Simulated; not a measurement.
# Bands by layer and vacuum level of the (001) face of hcp Mg (6-atom slab), part 3 of 3

How far below the vacuum do the levels of the (001) face of hcp Mg (6-atom slab) lie, and where along the normal do they sit?

What experiments report for this system:
- Work function, clean Mg(0001) work function: 3.84 eV (clean Mg surface, quoted literature value; literature value quoted for comparison; surface orientation of the measured sample not stated explicitly). Quoted in “O adsorption and incipient oxidation of the Mg(0001) surface”, 2003, arxiv:cond-mat/0307038.
- Relaxation, expansion of first interlayer distance relative to bulk spacing: 1.7 % (clean Mg(0001), quoted literature value; literature value quoted for comparison; temperature not stated). Quoted in “O adsorption and incipient oxidation of the Mg(0001) surface”, 2003, arxiv:cond-mat/0307038.

DFT, PBEsol, plane-wave PAW, scalar-relativistic; PAW set soft_1.

So far, work function, upper face (eV): step 3 (relaxation) 3.77; step 4 (bands by layer) 3.77.

## Step 5: Z+1 stand-in on atom 1

System of this step: Mg23Al. The cell holds 24 atoms: 1 Al and 23 Mg. Its edges and angles: a = 6.419 Å, b = 6.419 Å, c = 29.026 Å, α = 90.0°, β = 90.0°, γ = 120.0°. It derives from Mg. Regions: L1, 4 atoms (1 Al and 3 Mg); L2, 4 atoms (4 Mg); L3, 4 atoms (4 Mg); rest, 12 atoms (12 Mg). Vacuum lies along c.

An atom with a screened core hole acts much like the next element, so total energies with that element on different sites give core-level shifts. The cell is repeated 2×2×1 to part the stand-in from its images.

The input, input.yaml:

```yaml
crystal:
  lattice:
    - [6.4186, 0.0, 0.0]
    - [-3.2093, 5.5586706568, 0.0]
    - [0.0, 0.0, 29.02575]
  atoms:
    - { symbol: Al, position: [0.1666666667, 0.3333333333, 0.7222076454] }
    - { symbol: Mg, position: [0.1666666667, 0.8333333333, 0.7222076454] }
    - { symbol: Mg, position: [0.6666666667, 0.3333333333, 0.7222076454] }
    - { symbol: Mg, position: [0.6666666667, 0.8333333333, 0.7222076454] }
    - { symbol: Mg, position: [0.3333333333, 0.1666666667, 0.6326962807] }
    - { symbol: Mg, position: [0.3333333333, 0.6666666667, 0.6326962807] }
    - { symbol: Mg, position: [0.8333333333, 0.1666666667, 0.6326962807] }
    - { symbol: Mg, position: [0.8333333333, 0.6666666667, 0.6326962807] }
    - { symbol: Mg, position: [0.1666666667, 0.3333333333, 0.544876532] }
    - { symbol: Mg, position: [0.1666666667, 0.8333333333, 0.544876532] }
    - { symbol: Mg, position: [0.6666666667, 0.3333333333, 0.544876532] }
    - { symbol: Mg, position: [0.6666666667, 0.8333333333, 0.544876532] }
    - { symbol: Mg, position: [0.3333333333, 0.1666666667, 0.455123468] }
    - { symbol: Mg, position: [0.3333333333, 0.6666666667, 0.455123468] }
    - { symbol: Mg, position: [0.8333333333, 0.1666666667, 0.455123468] }
    - { symbol: Mg, position: [0.8333333333, 0.6666666667, 0.455123468] }
    - { symbol: Mg, position: [0.1666666667, 0.3333333333, 0.3673037193] }
    - { symbol: Mg, position: [0.1666666667, 0.8333333333, 0.3673037193] }
    - { symbol: Mg, position: [0.6666666667, 0.3333333333, 0.3673037193] }
    - { symbol: Mg, position: [0.6666666667, 0.8333333333, 0.3673037193] }
    - { symbol: Mg, position: [0.3333333333, 0.1666666667, 0.2777923546] }
    - { symbol: Mg, position: [0.3333333333, 0.6666666667, 0.2777923546] }
    - { symbol: Mg, position: [0.8333333333, 0.1666666667, 0.2777923546] }
    - { symbol: Mg, position: [0.8333333333, 0.6666666667, 0.2777923546] }
kpoints:
  mp_grid: { grid: [6, 6, 1] }
scf:
  occupations: { method: fermi_dirac, width: 0.05 }
  n_extra_bands: 10
hamiltonian:
  xc: pbesol
  pseudopotentials: { kind: paw, paw: { folder: soft_1 }, xc_functional: pbe }
output:
  forces: true
  write_potential: true
  volumetric_format: []
efield:
  axis: 3
  dipole_correction: true
```

The run is started by

```
$ dft run input.yaml --threads 4 --pin off --max-ram 14336MiB --backend cpu --events-out ev --progress --plain --runs-dir out
```

Numbers of over 12 decimals in the logs are rounded to 6 here.

What it wrote:

```text
[...]
Crystal: 24 atoms, lattice volume = 1035.606 Å³
Basis set: ecut = 420 eV, 20269 PW (Γ), exchange–correlation on 90×90×400 points (8 copies of the dense FFT grid, shifted against one another)
Bands: 127, of which v1, the nominal top of the filled ones, is band 117 counted from 1 (116 counted from 0)
Symmetry: 6 space group operations
[...]
k-points: 7 of 36 (time reversal used)
[...]
SCF iter   1: F=—  HF=-44499.699959 eV  |F-HF|=—  |Δ(HF+E_count)|=         —  Δρ=1.18e-2  dr2=9.89e0  ethr=3.10e-3  p=-0.000 e·Å  D=-5.46e-7 V/Å  ΔV_dip=0.00 eV  dr2_dipole=6.34e-1  V_vac-E_F(+/−)=4.88/4.88 eV  ⟨swp⟩=11.1  Hψ=4829  notcnv=0
efield: sawtooth ramp at fractional position 0.9500 (placed from the atoms, in the widest stretch of the axis that holds none; the zero of the levels goes with the place), width 0.1000; the density the first Hamiltonian is built on has a dipole p = -0.000 e·Å; the dipole correction subtracts the counter field D = -5.46e-7 V/Å, which shifts the + side's vacuum level by +0.00 eV against the − side's; the planar-averaged density in the ramp window peaks in size at 3.7e-6 e/Å³
[...]
SCF iter   2: F=—  HF=-44498.621215 eV  |F-HF|=—  |Δ(HF+E_count)|=    1.08e0  Δρ=4.06e-3  dr2=7.00e-1  ethr=3.10e-3  p=-0.035 e·Å  D=-6.03e-3 V/Å  ΔV_dip=0.18 eV  dr2_dipole=5.13e-6  V_vac-E_F(+/−)=3.67/3.50 eV  ⟨swp⟩=2.9  Hψ=1232  notcnv=0  defer=2
[...]
SCF iter   8: F=-44498.595769 eV  HF=-44498.595769 eV  |F-HF|=9.68e-10  |Δ(HF+E_count)|=   7.11e-8  Δρ=6.59e-7  dr2=1.00e-8  ethr=4.29e-11  p=-0.011 e·Å  D=-1.88e-3 V/Å  ΔV_dip=0.05 eV  dr2_dipole=1.58e-9  V_vac-E_F(+/−)=3.82/3.76 eV  ⟨swp⟩=15.3  Hψ=6287  notcnv=0
SCF 1 converged in 8 iterations: F = -44498.595769 eV  dr2 = 1.00e-8
[...]
SCF converged after 8 iterations
Free energy (F): -44498.595769 eV
[...]
Internal energy: -44498.483913 eV  (E = F + TS)
E sigma→0 (E₀):  -44498.539841 eV
Entropy (-TS):   -0.111856 eV (-4.661 meV/atom)
Fermi energy:    1.199128 eV
Dipole field:    D = -0.001857 V/Å  (p = -0.010625 e·Å, saw-weighted, corrected)
Work function:   Φ+ = 3.8179 eV   Φ− = 3.7640 eV
Levels:          The Fermi level and band energies are counted from a zero that moves with the ramp; work functions are not
[...]
--- Forces (eV/Å), atoms counted from 1 ---
  atom   1  Al     0.00000000    -0.00000000    -0.46175165
  atom   2  Mg    -0.01574682    -0.00909143    -0.01440816
  atom   3  Mg     0.00000000     0.01818286    -0.01440816
  atom   4  Mg     0.01574682    -0.00909143    -0.01440816
  atom   5  Mg    -0.08126082     0.04691595     0.13205215
  atom   6  Mg     0.00000000    -0.09383191     0.13205215
  atom   7  Mg     0.08126082     0.04691595     0.13205215
  atom   8  Mg     0.00000000    -0.00000000     0.03026143
  atom   9  Mg    -0.00000000    -0.00000000    -0.08994260
  atom  10  Mg     0.00193054     0.00111460    -0.06129095
  atom  11  Mg     0.00000000    -0.00222919    -0.06129095
  atom  12  Mg    -0.00193054     0.00111460    -0.06129095
  atom  13  Mg    -0.02484929     0.01434675     0.06740003
  atom  14  Mg    -0.00000000    -0.02869349     0.06740003
  atom  15  Mg     0.02484929     0.01434675     0.06740003
  atom  16  Mg    -0.00000000     0.00000000     0.06656530
  atom  17  Mg     0.00000000    -0.00000000     0.00501502
  atom  18  Mg    -0.00519380    -0.00299864    -0.00443552
  atom  19  Mg     0.00000000     0.00599728    -0.00443552
  atom  20  Mg     0.00519380    -0.00299864    -0.00443552
  atom  21  Mg    -0.00946919     0.00546704     0.02061410
  atom  22  Mg     0.00000000    -0.01093408     0.02061410
  atom  23  Mg     0.00946919     0.00546704     0.02061410
  atom  24  Mg    -0.00000000     0.00000000     0.03003259
  max |Σ_I F_I| component: 2.49e-5 eV/Å
--- Band table (eV; the first three rows and the last of 7) ---
  k-point 0: bands = [... 113 lower, 0.0436, 0.1604, 0.1905, 0.1905, 0.6940, 1.0959, 1.0959, 1.1927, ... 6 higher]
  k-point 1: bands = [... 113 lower, 0.3315, 0.4213, 0.5740, 0.7603, 0.9247, 1.2518, 1.3995, 1.5607, ... 6 higher]
  k-point 2: bands = [... 113 lower, 0.8972, 0.9799, 1.1387, 1.1684, 1.5564, 1.8200, 1.9802, 2.1311, ... 6 higher]
  k-point 6: bands = [... 113 lower, 0.9783, 1.0040, 1.0113, 1.3762, 1.3915, 1.5660, 1.5927, 1.5992, ... 6 higher]
```

The job ended after 50 s (4 threads of Intel Xeon at 2.50GHz (Skylake/Cascade Lake), shared host; peak memory 2.8 GiB; 2.8 min of CPU time).

Numbers from this step:

* free energy: -44498.5958 eV
* energy at zero smearing: -44498.5398 eV
* smearing term TS: 0.1119 eV
* Fermi energy: 1.199 eV
* symmetry operations: 6

## Step 6: Z+1 stand-in on atom 5

System of this step: Mg23Al. The cell holds 24 atoms: 23 Mg and 1 Al. Its edges and angles: a = 6.419 Å, b = 6.419 Å, c = 29.026 Å, α = 90.0°, β = 90.0°, γ = 120.0°. It derives from Mg. Regions: L1, 4 atoms (4 Mg); L2, 4 atoms (1 Al and 3 Mg); L3, 4 atoms (4 Mg); rest, 12 atoms (12 Mg). Vacuum lies along c.

The same swap on atom 5.

Edit input.yaml of step 5 so:

```diff
@@ -6,3 +6,3 @@
   atoms:
-    - { symbol: Al, position: [0.1666666667, 0.3333333333, 0.7222076454] }
+    - { symbol: Mg, position: [0.1666666667, 0.3333333333, 0.7222076454] }
     - { symbol: Mg, position: [0.1666666667, 0.8333333333, 0.7222076454] }
@@ -10,3 +10,3 @@
     - { symbol: Mg, position: [0.6666666667, 0.8333333333, 0.7222076454] }
-    - { symbol: Mg, position: [0.3333333333, 0.1666666667, 0.6326962807] }
+    - { symbol: Al, position: [0.3333333333, 0.1666666667, 0.6326962807] }
     - { symbol: Mg, position: [0.3333333333, 0.6666666667, 0.6326962807] }
```

What it wrote:

```text
[...]
Crystal: 24 atoms, lattice volume = 1035.606 Å³
Basis set: ecut = 420 eV, 20269 PW (Γ), exchange–correlation on 90×90×400 points (8 copies of the dense FFT grid, shifted against one another)
Bands: 127, of which v1, the nominal top of the filled ones, is band 117 counted from 1 (116 counted from 0)
Symmetry: 6 space group operations
[...]
k-point 0: bands = [... 113 lower, 0.1561, 0.1980, 0.2132, 0.2132, 1.0207, 1.1661, 1.1661, 1.1873, ... 6 higher]
  k-point 1: bands = [... 113 lower, 0.3575, 0.4058, 0.5689, 0.7575, 1.1512, 1.2830, 1.3489, 1.5523, ... 6 higher]
  k-point 2: bands = [... 113 lower, 0.8534, 0.9170, 1.0445, 1.1560, 1.5287, 1.8169, 2.0168, 2.2536, ... 6 higher]
  k-point 6: bands = [... 113 lower, 0.9645, 0.9961, 0.9984, 1.3344, 1.5947, 1.5962, 1.6007, 1.6256, ... 6 higher]
[key lines of the parts left out:]
SCF converged after 8 iterations
Free energy (F): -44498.777491 eV
Fermi energy:    1.213849 eV
Dipole field:    D = 0.000395 V/Å  (p = 0.002261 e·Å, saw-weighted, corrected)
Work function:   Φ+ = 3.7608 eV   Φ− = 3.7723 eV
```

Run time: 47 s. Hardware: 4 threads; peak memory 2.8 GiB.

Numbers from this step:

```
free energy             : -44498.7775 eV
energy at zero smearing : -44498.7233 eV
smearing term TS        : 0.1084 eV
Fermi energy            : 1.214 eV
```

## Step 7: Z+1 stand-in on atom 9

System of this step: Mg23Al. The cell holds 24 atoms: 23 Mg and 1 Al. Cell: a = 6.419 Å, b = 6.419 Å, c = 29.026 Å, α = 90.0°, β = 90.0°, γ = 120.0°. It derives from Mg. Regions: L1, 4 atoms (4 Mg); L2, 4 atoms (4 Mg); L3, 4 atoms (1 Al and 3 Mg); rest, 12 atoms (12 Mg). Vacuum lies along c.

The same swap on atom 9.

Edit input.yaml of step 6 so:

```diff
@@ -10,3 +10,3 @@
     - { symbol: Mg, position: [0.6666666667, 0.8333333333, 0.7222076454] }
-    - { symbol: Al, position: [0.3333333333, 0.1666666667, 0.6326962807] }
+    - { symbol: Mg, position: [0.3333333333, 0.1666666667, 0.6326962807] }
     - { symbol: Mg, position: [0.3333333333, 0.6666666667, 0.6326962807] }
@@ -14,3 +14,3 @@
     - { symbol: Mg, position: [0.8333333333, 0.6666666667, 0.6326962807] }
-    - { symbol: Mg, position: [0.1666666667, 0.3333333333, 0.544876532] }
+    - { symbol: Al, position: [0.1666666667, 0.3333333333, 0.544876532] }
     - { symbol: Mg, position: [0.1666666667, 0.8333333333, 0.544876532] }
```

What it wrote:

```text
[...]
Crystal: 24 atoms, lattice volume = 1035.606 Å³
Basis set: ecut = 420 eV, 20269 PW (Γ), exchange–correlation on 90×90×400 points (8 copies of the dense FFT grid, shifted against one another)
Bands: 127, of which v1, the nominal top of the filled ones, is band 117 counted from 1 (116 counted from 0)
Symmetry: 6 space group operations
[...]
k-point 0: bands = [... 113 lower, 0.0891, 0.1863, 0.2079, 0.2079, 0.8249, 1.1331, 1.1331, 1.2033, ... 6 higher]
  k-point 1: bands = [... 113 lower, 0.4135, 0.4426, 0.6107, 0.6804, 1.1002, 1.2799, 1.4352, 1.5833, ... 6 higher]
  k-point 2: bands = [... 113 lower, 0.9248, 0.9702, 0.9846, 1.1129, 1.7123, 1.8296, 2.0347, 2.0698, ... 6 higher]
  k-point 6: bands = [... 113 lower, 1.0147, 1.0247, 1.0713, 1.4255, 1.5695, 1.5998, 1.6022, 1.6031, ... 6 higher]
[key lines of the parts left out:]
SCF converged after 8 iterations
Free energy (F): -44498.771978 eV
Fermi energy:    1.205897 eV
Dipole field:    D = 0.000166 V/Å  (p = 0.000950 e·Å, saw-weighted, corrected)
Work function:   Φ+ = 3.7701 eV   Φ− = 3.7749 eV
```

Wall time 53 s (4 threads); peak memory 2.8 GiB; 2.9 min of CPU time.

This step gave:

- free energy: -44498.7720 eV
- energy at zero smearing: -44498.7157 eV
- smearing term TS: 0.1125 eV
- Fermi energy: 1.206 eV

## Step 8: Shifts from the Z+1 runs

An atom with a screened core hole acts like the next element, so the difference of two such total energies is the shift between the two sites; positive is more bound. Shifts count from the last listed atom of each element.

| atom | region | replaced by | shell meant | free energy (eV) | shift (eV) |
| --- | --- | --- | --- | --- | --- |
| Mg1 | layer 1 | Al | 2p | -44498.596 | +0.18 |
| Mg5 | layer 2 | Al | 2p | -44498.777 | -0.01 |
| Mg9 | layer 3 | Al | 2p | -44498.772 | +0.00 |

The stand-in's nearest image is 6.4 Å away. The method gives no absolute levels and the same shift for every shell of an atom.

## Step 9: Summary of results

```yaml
work_function: 3.77 eV
mg_core_shifts_among_the_listed_atoms_from_the_last_listed_one: -0.01 to +0.18 eV
```

In words: The Fermi level of the (001) face of hcp Mg (6-atom slab) lies 3.77 eV below the vacuum. These regions are too coarse for a count of the upper face's surface states. Core shifts by the Z+1 route: Mg -0.01 to +0.18 eV. Among the sites run, the most bound Mg 2p level is that of Mg1 (layer 1), bonded to 9 Mg; the least bound, 0.18 eV shallower, that of Mg5 (layer 2), tied with Mg9, bonded to 12 Mg. Against experiment, the work function is 3.77 eV here and 3.84 eV measured (quoted in “O adsorption and incipient oxidation of the Mg(0001) surface”, 2003, arxiv:cond-mat/0307038), 0.07 eV lower in the calculation. Small or evenly spaced maxima in the DOS and spectra can be ripples of the k-mesh or the slab's few quantum-well levels. The slab's own atoms span 12.9 Å, so bulk bands appear as a few quantum-well levels, and states of the two faces can mix.

[Logs are printed without paths, hosts, clocks, repeated set-up lines and the standing remarks that a program may print on its own settings, such as how far it seeks lower states.]

[Hosts, paths, dates, database ids (printed as entryN), source tags and the programs' standing remarks are cut or masked in the printed files.]

[Maps of the electrostatic potential energy from the program leave out the sawtooth potential of an applied field or a dipole correction, so their vacuum need not be flat; work functions include it.]
